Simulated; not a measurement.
# The vacancy V_Ga in GaN (P6_3mc) at charge 0

Wanted: the geometry of V_Ga at charge 0 in GaN (P6_3mc), and the states that it brings. We take a cell of 72 host atoms with 1 Ga taken out.

Main program and level: unnamed code; plane-wave PAW DFT, r2SCAN and HSE06; relaxation and single points of a defect supercell.

**1. The structure**

The cell holds 71 atoms: 35 Ga and 36 N. Cell: a = 9.550 Å, b = 9.550 Å, c = 10.368 Å, α = 90.0°, β = 90.0°, γ = 120.0°. It derives from GaN (space group P6_3mc). Nearest the centre at fractional (0.444, 0.556, 0.500): N11 at 1.95 Å, N42 at 1.95 Å, N34 at 1.95 Å, N39 at 1.95 Å, Ga13 at 3.18 Å, Ga44 at 3.18 Å, Ga36 at 3.18 Å, Ga9 at 3.18 Å.

Coordinates:

```xyz
71
Lattice="9.5498 0.0000 0.0000 -4.7749 8.2704 0.0000 0.0000 0.0000 10.3677" Properties=species:S:1:pos:R:3 pbc="T T T"
Ga    1.5916    0.9189    2.5873
Ga    0.0000    1.8378    5.1792
N     1.5916    0.9189    4.5405
N     0.0000    1.8378    1.9486
Ga    1.5916    0.9189    7.7711
Ga    0.0000    1.8378   10.3630
N     1.5916    0.9189    9.7243
N     0.0000    1.8378    7.1324
Ga    0.0000    3.6757    2.5873
Ga   -1.5917    4.5947    5.1792
N     0.0000    3.6757    4.5405
N    -1.5917    4.5947    1.9486
Ga    0.0000    3.6757    7.7711
Ga   -1.5917    4.5947   10.3630
N     0.0000    3.6757    9.7243
N    -1.5917    4.5947    7.1324
Ga   -1.5917    6.4325    2.5873
Ga   -3.1833    7.3515    5.1792
N    -1.5917    6.4325    4.5405
N    -3.1833    7.3515    1.9486
Ga   -1.5917    6.4325    7.7711
Ga   -3.1833    7.3515   10.3630
N    -1.5917    6.4325    9.7243
N    -3.1833    7.3515    7.1324
Ga    4.7750    0.9189    2.5873
Ga    3.1832    1.8378    5.1792
N     4.7750    0.9189    4.5405
N     3.1832    1.8378    1.9486
Ga    4.7750    0.9189    7.7711
Ga    3.1832    1.8378   10.3630
N     4.7750    0.9189    9.7243
N     3.1832    1.8378    7.1324
Ga    3.1833    3.6757    2.5873
N     3.1833    3.6757    4.5405
N     1.5916    4.5947    1.9486
Ga    3.1833    3.6757    7.7711
Ga    1.5916    4.5947   10.3630
N     3.1833    3.6757    9.7243
N     1.5916    4.5947    7.1324
Ga    1.5917    6.4325    2.5873
Ga    0.0000    7.3515    5.1792
N     1.5917    6.4325    4.5405
N     0.0000    7.3515    1.9486
Ga    1.5917    6.4325    7.7711
Ga    0.0000    7.3515   10.3630
N     1.5917    6.4325    9.7243
N     0.0000    7.3515    7.1324
Ga    7.9582    0.9189    2.5873
Ga    6.3666    1.8378    5.1792
N     7.9582    0.9189    4.5405
N     6.3666    1.8378    1.9486
Ga    7.9582    0.9189    7.7711
Ga    6.3666    1.8378   10.3630
N     7.9582    0.9189    9.7243
N     6.3666    1.8378    7.1324
Ga    6.3666    3.6757    2.5873
Ga    4.7749    4.5947    5.1792
N     6.3666    3.6757    4.5405
N     4.7749    4.5947    1.9486
Ga    6.3666    3.6757    7.7711
Ga    4.7749    4.5947   10.3630
N     6.3666    3.6757    9.7243
N     4.7749    4.5947    7.1324
Ga    4.7749    6.4325    2.5873
Ga    3.1833    7.3515    5.1792
N     4.7749    6.4325    4.5405
N     3.1833    7.3515    1.9486
Ga    4.7749    6.4325    7.7711
Ga    3.1833    7.3515   10.3630
N     4.7749    6.4325    9.7243
N     3.1833    7.3515    7.1324
```

Known beforehand: the electronic dielectric constant, (5.83, 5.83, 6.02), and the static one, (10.10, 10.10, 11.19), computed on the host (DFPT, PBEsol).

The cell's shortest repeat is 9.5 Å.

Spin is on, and the cell's moment is fixed at 1 μB.

**2. Relaxing the atoms, r2SCAN**

Random displacements of about 0.05 Å break the site symmetry at the start, so that the relaxation can reach a distorted minimum if there is one. Forces are taken at one point at (¼, ¼, ¼). The electron count is odd, so at least one spin is unpaired; this run locks the moment at 1 μB.

File q0_M1.relax/input.yaml:

```yaml
crystal:
  lattice:
    - [3.18327261, 0.0, 0.0]
    - [-1.5916363, 2.75679494, 0.0]
    - [0.0, 0.0, 5.18383173]
  atoms:
    - { symbol: Ga, position: [0.666667, 0.333333, 0.499106] }
    - { symbol: Ga, position: [0.333333, 0.666667, 0.999106] }
    - { symbol: "N", position: [0.666667, 0.333333, 0.875894] }
    - { symbol: "N", position: [0.333333, 0.666667, 0.375894] }
  supercell: [3, 3, 2]
  defects: [{ vacancy: 33 }]
basis:
  ecutwfc: 500
  xc_grid: 2
hamiltonian:
  xc: r2scan
  pseudopotentials: { kind: paw, paw: { folder: soft_1 } }
kpoints:
  mp_grid: { grid: [1, 1, 1], shift: [0.25, 0.25, 0.25] }
magnetization:
  spin_polarized: true
  initial_magnetization: 1
  spin_locking: { lock_magnetization: hard }
scf:
  occupations: { method: fixed }
  max_iter: 80
output:
  forces: true
  charged_corrections:
    epsilon: [5.83, 5.83, 6.02]
    static_epsilon: [10.1, 10.1, 11.19]
    defect_position: [0.444444, 0.555556, 0.499553]
relax:
  f_tol: 0.02
  max_steps: 60
  random_displacement: { amplitude: 0.05, seed: 3554 }
checkpoint:
  write: "../q0_M1.relax.run"
  compress: false
  write_wavefunctions: true
  write_every: 100000
```

Command:

```bash
$ dft run input.yaml --threads 32 --pin off --max-ram 84787MiB --backend cuda --events-out ev --progress --plain --runs-dir out --max-vram 78GiB
```

Numbers of over 12 decimals in the logs are rounded to 6 here.

The log of the run:

```text
[... repeated set-up lines and file paths are left out, and long positions are rounded to six places ...]
Warning: This run holds its total moment fixed (magnetization.spin_locking.lock_magnetization: hard) and mixes its density by anderson or broyden (scf.mixing.algorithm, typed or taken by auto). [...]
Engine: dft, aarch64-unknown-linux-gnu
Pseudopotentials: kind: paw
Pseudopotential: Ga, paw, valence charge 13, recommended cutoff 500 eV (meta_gga), soft_1/Ga.paw
Pseudopotential: N, paw, valence charge 5, recommended cutoff 500 eV (meta_gga), soft_1/N.paw
Functional definition: r2SCAN
  parameter k0 = 0.174
  parameter k1 = 0.065
  parameter a1 = 4.9479
  exchange = r2scan_x(k0 = k0, k1 = k1, a1 = a1)
  correlation = r2scan_c
[...]
Crystal: 71 atoms, lattice volume = 818.845 Å³
Basis set: ecut = 500 eV, 20899 PW (Γ), exchange–correlation on 144×144×160 points (8 copies of the dense FFT grid, shifted against one another)
Bands: 389, of which v1, the nominal top of the filled ones, is band 318 counted from 1 (317 counted from 0)
Symmetry: 1 space group operations
k-points: 1
Non-local potential: Ga, projectors of the file, l = 0: 2, l = 1: 2, l = 2: 3, l = 3: 1
Non-local potential: N, projectors of the file, l = 0: 2, l = 1: 2, l = 2: 1
PAW form: soft (Blöchl's): semilocal exchange-correlation on the pseudo side does not see the compensation charge
PAW frozen core: Ga, regenerated for the run's functional (the file was generated under x = pbe(κ = 0.804, μ = 0.219515), c = pbe(β = 0.066725))
PAW frozen core: N, regenerated for the run's functional (the file was generated under x = pbe(κ = 0.804, μ = 0.219515), c = pbe(β = 0.066725))
PAW one-centre angular grid: Ga, 590 points (default); XC on 160 Gauss nodes
PAW one-centre angular grid: N, 302 points (default); XC on 160 Gauss nodes
Initial density: superposition of atomic densities (chi_scale 0.1, normalization cell, long waves kept (reshape's long-wave potential 0.24 eV rms))
Starting moments: Σ|m| = 1 μB on 71 of 71 sites
Initial wavefunctions: pseudopotential atomic-orbital guess
[...]
Functional: x = r2scan, c = r2scan; τ floored in thin density (d = 2e-4 eV/Å³)
SCF iter   1: F=—  HF=-146567.021224 eV  |Δ(HF+E_count)|=         —  Δρ=5.89e-2 (↑5.67e-2 ↓5.89e-2)  dr2=8.86e1  dr2_τ=2.45e0  dr2_m=2.52e-1  M=1.000 μB ∫|m|=1.069 μB  Hψ=2037
preconditioner: auto → Resta (q_TF=auto, 2.615 Å⁻¹)  ε∞=4.4  [insulator: Δε(μ)=0.240 eV  Ē_g=17.787 eV  n_scr=236 (ndim 8)  ℏωp=32.7 eV  f_vac=0.000  ε∞_Penn≈4.4]
spin=Collinear: Resta preconditioning applied to the charge; magnetization (m = ρ↑ − ρ↓) channel mixes plain (no charge-response kernel on spin).
SCF iter   2: F=—  HF=-146553.506452 eV  |Δ(HF+E_count)|=    1.35e1  Δρ=3.86e-2 (↑3.86e-2 ↓3.72e-2)  dr2=3.61e1  dr2_τ=2.57e-1  dr2_m=1.07e-1  M=1.000 μB ∫|m|=1.651 μB  Hψ=1480  κ⁻¹=1.0e0(r=1)
[...]
SCF iter  17: F=-146551.266048 eV  HF=-146551.266046 eV  |Δ(HF+E_count)|=   4.80e-6  Δρ=1.47e-5 (↑1.30e-5 ↓1.47e-5)  dr2=4.86e-6  dr2_τ=7.86e-8  dr2_m=1.87e-7  M=1.000 μB ∫|m|=3.113 μB  Hψ=2021
SCF 1 converged in 17 iterations: F = -146551.266048 eV  dr2 = 4.86e-6
  greatest PAW one-centre occupation: 0.995 electrons in one spin orbital (limit 2), on the Ga atom at site 1 (counted from 0), in its partial waves of l = 2
relax step   1: F+E_penalty+E_count = -146551.26604847 eV  Δ(F+E_penalty+E_count) = +0.000e0 eV  max|allowed force component| = 1.814e0 eV/Å  Δτ_max = 0.0000 Å  (17 SCF iters, dr2 threshold 1.00e-5 eV, accepted)
[... the SCF cycles and remarks between the steps are left out from here to the last step ...]
relax step   2: F+E_penalty+E_count = -146553.04375931 eV  Δ(F+E_penalty+E_count) = -1.778e0 eV  max|allowed force component| = 1.168e0 eV/Å  Δτ_max = 0.1965 Å  (10 SCF iters, dr2 threshold 1.00e-4 eV, accepted)
relax step   3: F+E_penalty+E_count = -146553.59630522 eV  Δ(F+E_penalty+E_count) = -5.525e-1 eV  max|allowed force component| = 2.055e-1 eV/Å  Δτ_max = 0.1342 Å  (10 SCF iters, dr2 threshold 8.53e-5 eV, accepted)
relax step   4: F+E_penalty+E_count = -146553.55765408 eV  Δ(F+E_penalty+E_count) = +3.865e-2 eV  max|allowed force component| = 3.529e-1 eV/Å  Δτ_max = 0.1136 Å  (12 SCF iters, dr2 threshold 2.64e-6 eV, rejected (line search))
relax step   5: F+E_penalty+E_count = -146553.61513995 eV  Δ(F+E_penalty+E_count) = -1.883e-2 eV  max|allowed force component| = 7.032e-2 eV/Å  Δτ_max = 0.0428 Å  (14 SCF iters, accepted)
relax step   6: F+E_penalty+E_count = -146553.61831499 eV  Δ(F+E_penalty+E_count) = -3.175e-3 eV  max|allowed force component| = 1.001e-1 eV/Å  Δτ_max = 0.0098 Å  (13 SCF iters, accepted)
relax step   7: F+E_penalty+E_count = -146553.62407053 eV  Δ(F+E_penalty+E_count) = -5.756e-3 eV  max|allowed force component| = 1.349e-1 eV/Å  Δτ_max = 0.0135 Å  (10 SCF iters, dr2 threshold 1.17e-6 eV, accepted)
relax step   8: F+E_penalty+E_count = -146553.64138255 eV  Δ(F+E_penalty+E_count) = -1.731e-2 eV  max|allowed force component| = 1.357e-1 eV/Å  Δτ_max = 0.0536 Å  (9 SCF iters, dr2 threshold 1.82e-5 eV, accepted)
relax step   9: F+E_penalty+E_count = -146553.62663508 eV  Δ(F+E_penalty+E_count) = +1.475e-2 eV  max|allowed force component| = 2.751e-1 eV/Å  Δτ_max = 0.0426 Å  (8 SCF iters, dr2 threshold 1.84e-5 eV, rejected (line search))
relax step  10: F+E_penalty+E_count = -146553.64755142 eV  Δ(F+E_penalty+E_count) = -6.169e-3 eV  max|allowed force component| = 3.636e-2 eV/Å  Δτ_max = 0.0213 Å  (11 SCF iters, accepted)
[...]
SCF iter   8: F=-146553.648143 eV  HF=-146553.648143 eV  |Δ(HF+E_count)|=   7.39e-9  Δρ=1.48e-6 (↑1.48e-6 ↓1.44e-6)  dr2=5.53e-8  dr2_τ=6.68e-10  dr2_m=1.39e-9  M=1.000 μB ∫|m|=3.108 μB  Hψ=2699
SCF 11 converged in 8 iterations: F = -146553.648143 eV  dr2 = 5.53e-8
relax step  11: F+E_penalty+E_count = -146553.64814315 eV  Δ(F+E_penalty+E_count) = -5.917e-4 eV  max|allowed force component| = 6.485e-3 eV/Å  Δτ_max = 0.0048 Å  (8 SCF iters, accepted)
[...]
NSCF: frozen V_eff on 1 k-points
the band table was solved once a step of the walk had ended and its energy, with any forces and stress, was formed, with the checks that follow a solve (3748 applications of the Hamiltonian). They found nothing against the state; [...]
[...]
iter 1 solved again at ethr=8.86e-12 eV; its pass at ethr=3.10e-3 eV (dr2=5.63e-8 eV) is discarded
SCF iter   1: F=—  HF=-146553.648143 eV  |Δ(HF+E_count)|=         —  Δρ=1.48e-6 (↑1.48e-6 ↓1.44e-6)  dr2=5.53e-8  dr2_τ=6.68e-10  dr2_m=1.39e-9  M=1.000 μB ∫|m|=3.108 μB  Hψ=2797
[...]
SCF iter   2: F=-146553.648143 eV  HF=-146553.648143 eV  |Δ(HF+E_count)|=   3.86e-8  Δρ=9.83e-7 (↑9.83e-7 ↓9.57e-7)  dr2=2.61e-8  dr2_τ=1.97e-10  dr2_m=1.02e-10  M=1.000 μB ∫|m|=3.108 μB  Hψ=1986
SCF 12 converged in 2 iterations: F = -146553.648143 eV  dr2 = 2.61e-8
[...]
NSCF: frozen V_eff on 1 k-points
the band table was solved once a step of the walk had ended and its energy, with any forces and stress, was formed, with the checks that follow a solve (2886 applications of the Hamiltonian). They found nothing against the state; [...]
SCF converged after 2 iterations
Stability not checked: this state was not tested for a lower state beside it, because the mixer in use, unlike msr1, does not test its closes by its own steps (another_mixer; see scf.mixing.algorithm and scf.lower_state_search)
Magnetization: 1.0000 μB (318.0000 up, 317.0000 down)
Absolute magnetization: 3.1158 μB (∫|ρ↑−ρ↓|, with the PAW one-centre terms)
Spin contamination: 0.9825 ħ² per cell (⟨S²⟩ above its minimum at these occupations)
Per-site moments (μB) at R_I (Å): [(6.883107054874861e-5, 0.801110), (0.00145559, 0.792537), (-0.000319306, 0.797147), [... 6 left out ...]
Free energy (F): -146553.648143 eV
Harris-Foulkes:  -146553.648143 eV  (|F-HF|=3.96e-8)
Internal energy: -146553.648143 eV  (E = F + TS)
E sigma→0 (E₀):  -146553.648143 eV
Fermi energy:    9.255139 (↑ 9.115909, ↓ 9.255139) eV
--- Per-component energies (eV) ---
  E_band       = -723.660653
  E_kinetic    = 8537.112993
  E_local      = -51753.810918  (includes V_loc(G=0)·N_el)
  E_nonlocal   = -1817.901364
  E_hartree    = 32431.550919
  E_xc         = -4111.013999
  E_vxc        = -4979.810699  (∫ρ·V_xc dr)
  E_paw        = -75078.784295  (= ΣΔE_a)
  E_vpaw       = -15844.362734  (= ΣTr[D̂ρ^β])
  E_aug_tail   = 0.000862  (compensation charges beyond the density's cutoff)
  E_vtau       = 272.007237  (kinetic-family band-sum trace: ∫τ·v_τ [+ j·A + Jᵃ·Aᵃ] dr)
  E_ewald      = -54736.880722
  E_core_change = -23.921620  (= ΣΔE_core)
  E_smearing   = -0.000000  (= −TS)
  E_closure    = 0.000000  (closes the sum)
  Σ components = -146553.648143   (vs F -146553.648143, Δ=0.00e0)
--- Forces (eV/Å), atoms counted from 1 ---
  atom   1  Ga     0.00327838    -0.00225726     0.00124904
  atom   2  Ga     0.00186604    -0.00221041    -0.00450020
  [... 4 atoms left out ...]
  [... 65 more lines of this table ...]
  max |Σ_I F_I| component: 8.03e-3 eV/Å
--- Band table (eV) ---
  k-point 0 ↑: bands = ["-7.4939", "-7.3113", "-7.2513", "-7.1949", "-7.0435", "-7.0088", "-6.9449", "-6.8679", "-6.8515", "-6.8268", [... rest cut ...]
  k-point 0 ↓: bands = ["-7.4638", "-7.3186", "-7.2070", "-7.1678", "-7.0563", "-6.9699", "-6.9218", "-6.8544", "-6.8141", "-6.8022", [... rest cut ...]
--- Relaxed structure (11 steps of the walk, 9 accepted, 0 SCFs on fresh bases) ---
  F+E_penalty+E_count = -146553.64814315 eV   max|allowed force component| = 6.485e-3 eV/Å
  atoms:
    - { symbol: Ga, position: [0.222100, 0.111240, 0.249078] }
    - { symbol: Ga, position: [0.110278, 0.219387, 0.502494] }
    [... 4 atoms left out ...]
  [... 65 more lines of this table ...]
```

Run time: 17 s. Hardware: 1 × NVIDIA GB200 with 32 threads of Arm Neoverse V2, shared host; peak memory 2.3 GiB.

Step by step:

| step | energy less that of the first step (eV) | largest force component (eV/Å) |
| --- | --- | --- |
| 1 | 0.0000 | 1.8139 |
| 2 | -1.7777 | 1.1681 |
| 3 | -2.3303 | 0.2055 |
| 4 | -2.2916 | 0.3529 |
| 5 | -2.3491 | 0.0703 |
| 6 | -2.3523 | 0.1001 |
| 7 | -2.3580 | 0.1349 |
| 8 | -2.3753 | 0.1357 |
| 9 | -2.3606 | 0.2751 |
| 10 | -2.3815 | 0.0364 |
| 11 | -2.3821 | 0.0065 |

Relaxation steps 4, 9 were tried and not accepted.

The atoms that moved most (Å, from the sites as typed, ahead of the random displacement, the mean shift of all atoms taken out):

| atom | dx | dy | dz | length |
| --- | --- | --- | --- | --- |
| N34 | 0.196 | -0.113 | -0.076 | 0.239 |
| N11 | -0.193 | -0.104 | -0.074 | 0.231 |
| N42 | -0.006 | 0.214 | -0.072 | 0.226 |
| Ga10 | -0.015 | 0.033 | 0.037 | 0.052 |
| Ga57 | 0.014 | 0.031 | 0.036 | 0.049 |
| Ga41 | -0.033 | -0.005 | 0.036 | 0.049 |
| Ga13 | 0.034 | 0.019 | -0.030 | 0.049 |
| Ga26 | -0.018 | -0.028 | 0.036 | 0.049 |

The largest force component ends at 0.0065 eV/Å, within the tolerance of 0.02 eV/Å. The energy fell by 2.38 eV, counted from the randomly displaced start.

The atoms nearest to the centre after the run:

| atom | distance (Å) |
| --- | --- |
| N39 | 1.999 |
| N42 | 2.173 |
| N11 | 2.181 |
| N34 | 2.182 |
| Ga36 | 3.125 |
| Ga13 | 3.130 |
| Ga44 | 3.130 |
| Ga57 | 3.193 |
| Ga26 | 3.196 |
| Ga65 | 3.196 |
| Ga41 | 3.199 |
| Ga2 | 3.201 |
| Ga40 | 3.202 |
| Ga10 | 3.203 |
| Ga9 | 3.207 |
| Ga33 | 3.214 |

[end of part 1 of 2]

[Logs are printed without paths, hosts, clocks, repeated set-up lines and the standing remarks that a program may print on its own settings, such as how far it seeks lower states.]

[Hosts, paths, dates, database ids (printed as entryN), source tags and the programs' standing remarks are cut or masked in the printed files.]

[A defect's name tells the site on which it was built; relaxed atoms can leave that site.]

[For some hosts the program warned that the k-mesh of the response run may be too coarse for force constants and the static dielectric constant; such warnings are not shown here.]
